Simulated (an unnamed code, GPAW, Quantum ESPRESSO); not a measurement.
# BaAg2As2: valence-band photoemission, part 3 of 8

Wanted: projected DOS of BaAg2As2, weighted into photoemission and X-ray emission spectra, at several levels of theory.

unnamed code, Quantum ESPRESSO 7.5 and GPAW 26.7.0; DFT, PBE, plane-wave PAW, default files, scalar-relativistic (the session's first sound run).

So far. Step 2 (Self-consistent run, DOS and bands): At the Fermi level the DOS is 1.77 states/eV a cell. Step 3 (With spin–orbit coupling): Of the bands kept, 4 cross the Fermi level on this path (spinor bands, one electron each).

### Step 4. With LDA

This step: DFT, LDA, plane-wave PAW, default files, scalar-relativistic (unnamed code).

The run is repeated with LDA on the same cell, to see how much the levels hang on the functional.

input.yaml

```yaml
crystal:
  lattice:
    - [-2.30125, 2.30125, 5.4336]
    - [2.30125, -2.30125, 5.4336]
    - [2.30125, 2.30125, -5.4336]
  atoms:
    - { symbol: Ba, position: [0.0, 0.0, 0.0] }
    - { symbol: Ag, position: [0.25, 0.75, 0.5] }
    - { symbol: Ag, position: [0.75, 0.25, 0.5] }
    - { symbol: As, position: [0.6158, 0.6158, 0.0] }
    - { symbol: As, position: [0.3842, 0.3842, 0.0] }
kpoints:
  mp_grid: { grid: [10, 10, 10] }
  band_path:
    path:
      - [[0.0, 0.0, 0.0], [0.0, 0.0, 0.5], [0.25, 0.25, 0.25], [0.0, 0.5, 0.0], [0.0, 0.0, 0.0], [0.5, 0.5, -0.5], [0.294843, 0.705157, -0.294843]]
      - [[-0.294843, 0.294843, 0.294843], [0.0, 0.0, 0.0]]
      - [[0.0, 0.0, 0.5], [-0.089686, 0.089686, 0.5]]
      - [[0.5, 0.5, -0.089686], [0.5, 0.5, -0.5]]
    npoints: 10
scf:
  occupations: { method: fermi_dirac, width: 0.05 }
  n_extra_bands: 14
hamiltonian:
  xc: lda
  pseudopotentials: { kind: paw }
output:
  forces: true
  stress: true
  dos:
    projected: true
    de: 0.05
    e_range: [-30, 12]
    nscf_kmesh: { grid: [18, 18, 18] }
  fatbands: true
```

Started as:

```bash
$ dft run input.yaml --threads 4 --pin off --max-ram 8192MiB --backend cpu --events-out ev --progress --plain --runs-dir out
```

Numbers of over 12 decimals in the logs are rounded to 6 here.

The program printed:

```text
[...]
Crystal: 5 atoms, lattice volume = 115.100 Å³
Basis set: ecut = 420 eV, 2259 PW (Γ)
Bands: 53, of which v1, the nominal top of the filled ones, is band 39 counted from 1 (38 counted from 0)
Symmetry: 16 space group operations
[...]
k-points: 102 of 1000
[...]
SCF iter   1: F=—  HF=-30245.749634 eV  |F-HF|=—  |Δ(HF+E_count)|=         —  Δρ=6.99e-3  dr2=4.26e-2  ethr=1.77e-3  ⟨swp⟩=7.1  Hψ=23152  notcnv=0  defer=366
[...]
SCF iter   8: F=-30245.737180 eV  HF=-30245.737180 eV  |F-HF|=3.95e-8  |Δ(HF+E_count)|=   5.61e-8  Δρ=7.28e-6  dr2=5.48e-8  ethr=1.28e-10  ⟨swp⟩=12.9  Hψ=29877  notcnv=0
SCF 1 converged in 8 iterations: F = -30245.737180 eV  dr2 = 5.48e-8
[...]
SCF converged after 8 iterations
Free energy (F): -30245.737180 eV
[...]
Internal energy: -30245.721549 eV  (E = F + TS)
E sigma→0 (E₀):  -30245.729364 eV
Entropy (-TS):   -0.015631 eV (-3.126 meV/atom)
Fermi energy:    12.438889 eV
[...]
--- Forces (eV/Å), atoms counted from 1 ---
  atom   1  Ba     0.00000000     0.00000000    -0.00000000
  atom   2  Ag     0.00000000    -0.00000000     0.00000000
  atom   3  Ag     0.00000000     0.00000000     0.00000000
  atom   4  As    -0.00000000     0.00000000     0.46293500
  atom   5  As    -0.00000000     0.00000000    -0.46293500
  max |Σ_I F_I| component: 7.59e-19 eV/Å
--- Stress (GPa, compression-positive) ---
       -4.357912      -0.000000      -0.000000
       -0.000000      -4.357912      -0.000000
       -0.000000      -0.000000      -2.073518
  P = ⅓ Tr σ = -3.5964 GPa (-35.964 kbar)
--- Band table (eV; the first three rows and the last of 102) ---
  k-point 0: bands = [... 35 lower, 10.2524, 10.2524, 11.4623, 11.4623, 12.4076, 13.5258, 14.1652, 15.3620, ... 10 higher]
  k-point 1: bands = [... 35 lower, 10.0508, 10.3737, 10.9974, 11.0825, 13.0601, 13.9027, 14.7513, 15.1009, ... 10 higher]
  k-point 2: bands = [... 35 lower, 9.7686, 10.4926, 10.5703, 10.6370, 14.1396, 14.2693, 14.8577, 15.0688, ... 10 higher]
  k-point 101: bands = [... 35 lower, 9.9890, 10.7595, 11.4342, 12.2680, 13.1524, 13.1524, 13.6104, 15.4605, ... 10 higher]
```

It took 13 s on 4 threads of AMD EPYC 9B45 (Zen 5), shared host; peak memory 1.5 GiB.

Numbers from this step:

| Property | Result |
| --- | --- |
| free energy | -30245.7372 eV |
| energy at zero smearing | -30245.7294 eV |
| smearing term TS | 0.01563 eV |
| Fermi energy | 12.44 eV |
| pressure | -3.596 GPa |
| share of occupied states in no projected shell | 0.0165 of the occupied states in the window |
| DOS at the Fermi level | 1.894 states/eV/cell |

Electronic bands along the path, in eV, zero at the Fermi level; # counts the bands kept:

```
     point    #14    #15    #16    #17    #18   #19   #20   #21
         Γ  -2.19  -2.19  -0.98  -0.98  -0.03  1.09  1.73  2.92
   halfway  -2.77  -2.08  -1.98  -1.85   1.70  1.97  2.53  2.60
         X  -3.08  -2.96  -2.46  -2.11   0.30  2.56  2.61  4.25
   halfway  -3.07  -2.98  -2.42  -2.17  -0.01  2.85  3.17  4.30
         P  -3.03  -3.03  -2.31  -2.31  -0.27  3.62  3.62  3.82
   halfway  -3.38  -2.35  -1.86  -1.83   0.04  2.63  3.41  3.56
         N  -3.75  -2.10  -1.14  -0.18  -0.11  1.43  2.33  2.57
   halfway  -3.23  -1.89  -1.73  -0.94   0.97  1.62  2.03  3.30
         Γ  -2.19  -2.19  -0.98  -0.98  -0.03  1.09  1.73  2.92
   halfway  -2.38  -2.38  -0.19  -0.19  -0.12  0.47  2.48  2.50
         M  -2.45  -1.68  -1.00  -0.17   0.71  0.71  1.17  3.02
   halfway  -2.31  -1.74  -1.45   0.54   0.57  0.65  1.79  2.30
         S  -2.41  -2.16  -2.15   0.16   0.96  1.39  1.83  1.94
jump to S0  -2.41  -2.16  -2.15   0.16   0.96  1.39  1.83  1.94
   halfway  -3.06  -2.25  -1.63  -1.27   1.35  1.88  2.31  2.79
         Γ  -2.19  -2.19  -0.98  -0.98  -0.03  1.09  1.73  2.92
 jump to X  -3.08  -2.96  -2.46  -2.11   0.30  2.56  2.61  4.25
   halfway  -3.08  -2.94  -2.51  -2.06   0.31  2.56  2.64  4.17
         R  -3.06  -2.86  -2.61  -1.90   0.35  2.55  2.64  4.02
 jump to G  -3.06  -2.86  -2.61  -1.90   0.35  2.55  2.64  4.02
   halfway  -2.86  -2.00  -1.76  -0.47   0.84  1.56  1.69  2.81
         M  -2.45  -1.68  -1.00  -0.17   0.71  0.71  1.17  3.02
```

Of the projections kept (Ba s, Ba p, Ag s, Ag d, As s, As p, not projected), the largest for each band there; the rest of the weight can lie on other orbitals:

```
point        #14        #15        #16        #17                 #18                 #19                 #20                 #21
    Γ  As p 0.78  As p 0.78  As p 0.79  As p 0.79  not projected 1.00           As s 0.34           Ag s 0.91           As p 0.53
    X  Ag d 0.51  Ag d 0.52  As p 0.79  As p 0.77           As p 0.70           Ag s 0.52           Ba s 0.53  not projected 1.00
    P  Ag d 0.51  Ag d 0.51  As p 0.77  As p 0.77           As p 0.49           Ag s 0.40           Ag s 0.40  not projected 0.98
    N  Ag d 0.53  As p 0.70  As p 0.68  Ag s 0.35           As p 0.80  not projected 0.53  not projected 0.38  not projected 0.99
    Γ  As p 0.78  As p 0.78  As p 0.79  As p 0.79  not projected 1.00           As s 0.34           Ag s 0.91           As p 0.53
    M  As p 0.78  As p 0.62  Ag s 0.37  Ag s 0.56           As p 0.82           As p 0.82           Ba s 0.62  not projected 0.88
```

The DOS has structure finer than the step of the table below, so its rows give means over 1 eV, whole bins alone (the curve runs from -29.5 to 6.62 eV). Peaks (eV: height): total -28.0: 20, -13.3: 21.9, -5.2: 20.8, -4.7: 22.2; Ag 4d -5.7: 8.53, -5.2: 17.8, -4.7: 21.0; As 4p -5.7: 2.63, -5.2: 2.34, -3.0: 1.68, -2.2: 3.15; As 4s -13.7: 0.867, -11.8: 2.74, -10.3: 5.02; Ag 5s -10.5: 0.679, -5.8: 0.597, -3.0: 0.614, 2.2: 0.807.

* holds the states left over by the projection beside any projected weight of its own, shared among the starred shells. The DOS by E, zero at the Fermi level; means over each step; 7 of 11 lines; values in states/eV/cell:

```
E (eV)   total    Ag 4d    As 4p    As 4s    Ag 5s   Ag 5p*    Ba 6s
   -28    2.00  0.00218   0.0299   6.1e-4   0.0212   3.5e-5  0.00989
   -27       0        0        0        0        0        0        0
   -26       0        0        0        0        0        0        0
   -25       0        0        0        0        0        0        0
   -24       0        0        0        0        0        0        0
   -23       0        0        0        0        0        0        0
   -22       0        0        0        0        0        0        0
   -21       0        0        0        0        0        0        0
   -20       0        0        0        0        0        0        0
   -19       0        0        0        0        0        0        0
   -18       0        0        0        0        0        0        0
   -17       0        0        0        0        0        0        0
   -16       0        0        0        0        0        0        0
   -15       0        0        0        0        0        0        0
   -14    1.65  0.00913   0.0587    0.285   0.0621   3.9e-4   0.0320
   -13    4.36   0.0180   0.0924   0.0653   0.0534   5.9e-4   0.0146
   -12    1.97   0.0530   0.0463     1.28   0.0634  0.00359   0.0740
   -11   0.213  0.00896   0.0150    0.140   0.0290   5.6e-4   3.9e-4
   -10    1.81    0.135    0.145     1.36    0.125  0.00816  0.00492
    -9       0        0        0        0        0        0        0
    -8       0        0        0        0        0        0        0
    -7  0.0119  0.00450  0.00555   1.1e-4  0.00163   3.5e-5   5.6e-6
    -6    4.51     2.96     1.15  0.00890    0.280   0.0134   0.0601
    -5    14.6     12.9     1.21   0.0731    0.209   0.0549   0.0683
    -4    2.82     1.84    0.619   0.0860    0.144   0.0301   0.0746
    -3    2.55    0.789     1.20    0.114    0.276   0.0498   0.0653
    -2    3.34    0.644     2.18   0.0799    0.128    0.167   0.0323
    -1    1.59    0.226     1.05   0.0518   0.0803    0.113   0.0101
     0    1.71    0.114    0.892    0.113    0.169    0.257   0.0340
     1    1.34   0.0507    0.462    0.112    0.256    0.274   0.0482
     2    2.66   0.0505    0.445   0.0856    0.592    0.880    0.158
     3    3.60   0.0531    0.559   0.0558    0.343     1.55    0.269
     4    4.38   0.0356    0.532   0.0307    0.278     2.17    0.238
     5    3.58   0.0210    0.344   0.0137    0.261     1.83    0.203
     6    4.12   0.0145    0.303   0.0116    0.223     2.24    0.208
```

Side by side:

```
                               quantity  this run  base run  difference
DOS at the Fermi level (states/eV/cell)    1.8944    1.7677       0.127
```

(Continued in part 4 of 8.)

[Logs are printed without paths, hosts, clocks, repeated set-up lines and the standing remarks that a program may print on its own settings, such as how far it seeks lower states.]

[Hosts, paths, dates, database ids (printed as entryN), source tags and the programs' standing remarks are cut or masked in the printed files.]

[Maps of the electrostatic potential energy from the unnamed code leave out the sawtooth potential of an applied field or a dipole correction, so their vacuum need not be flat; work functions include it.]

[Peak lists hold at most the 14 tallest peaks of each spectrum; further lines can be left out.]
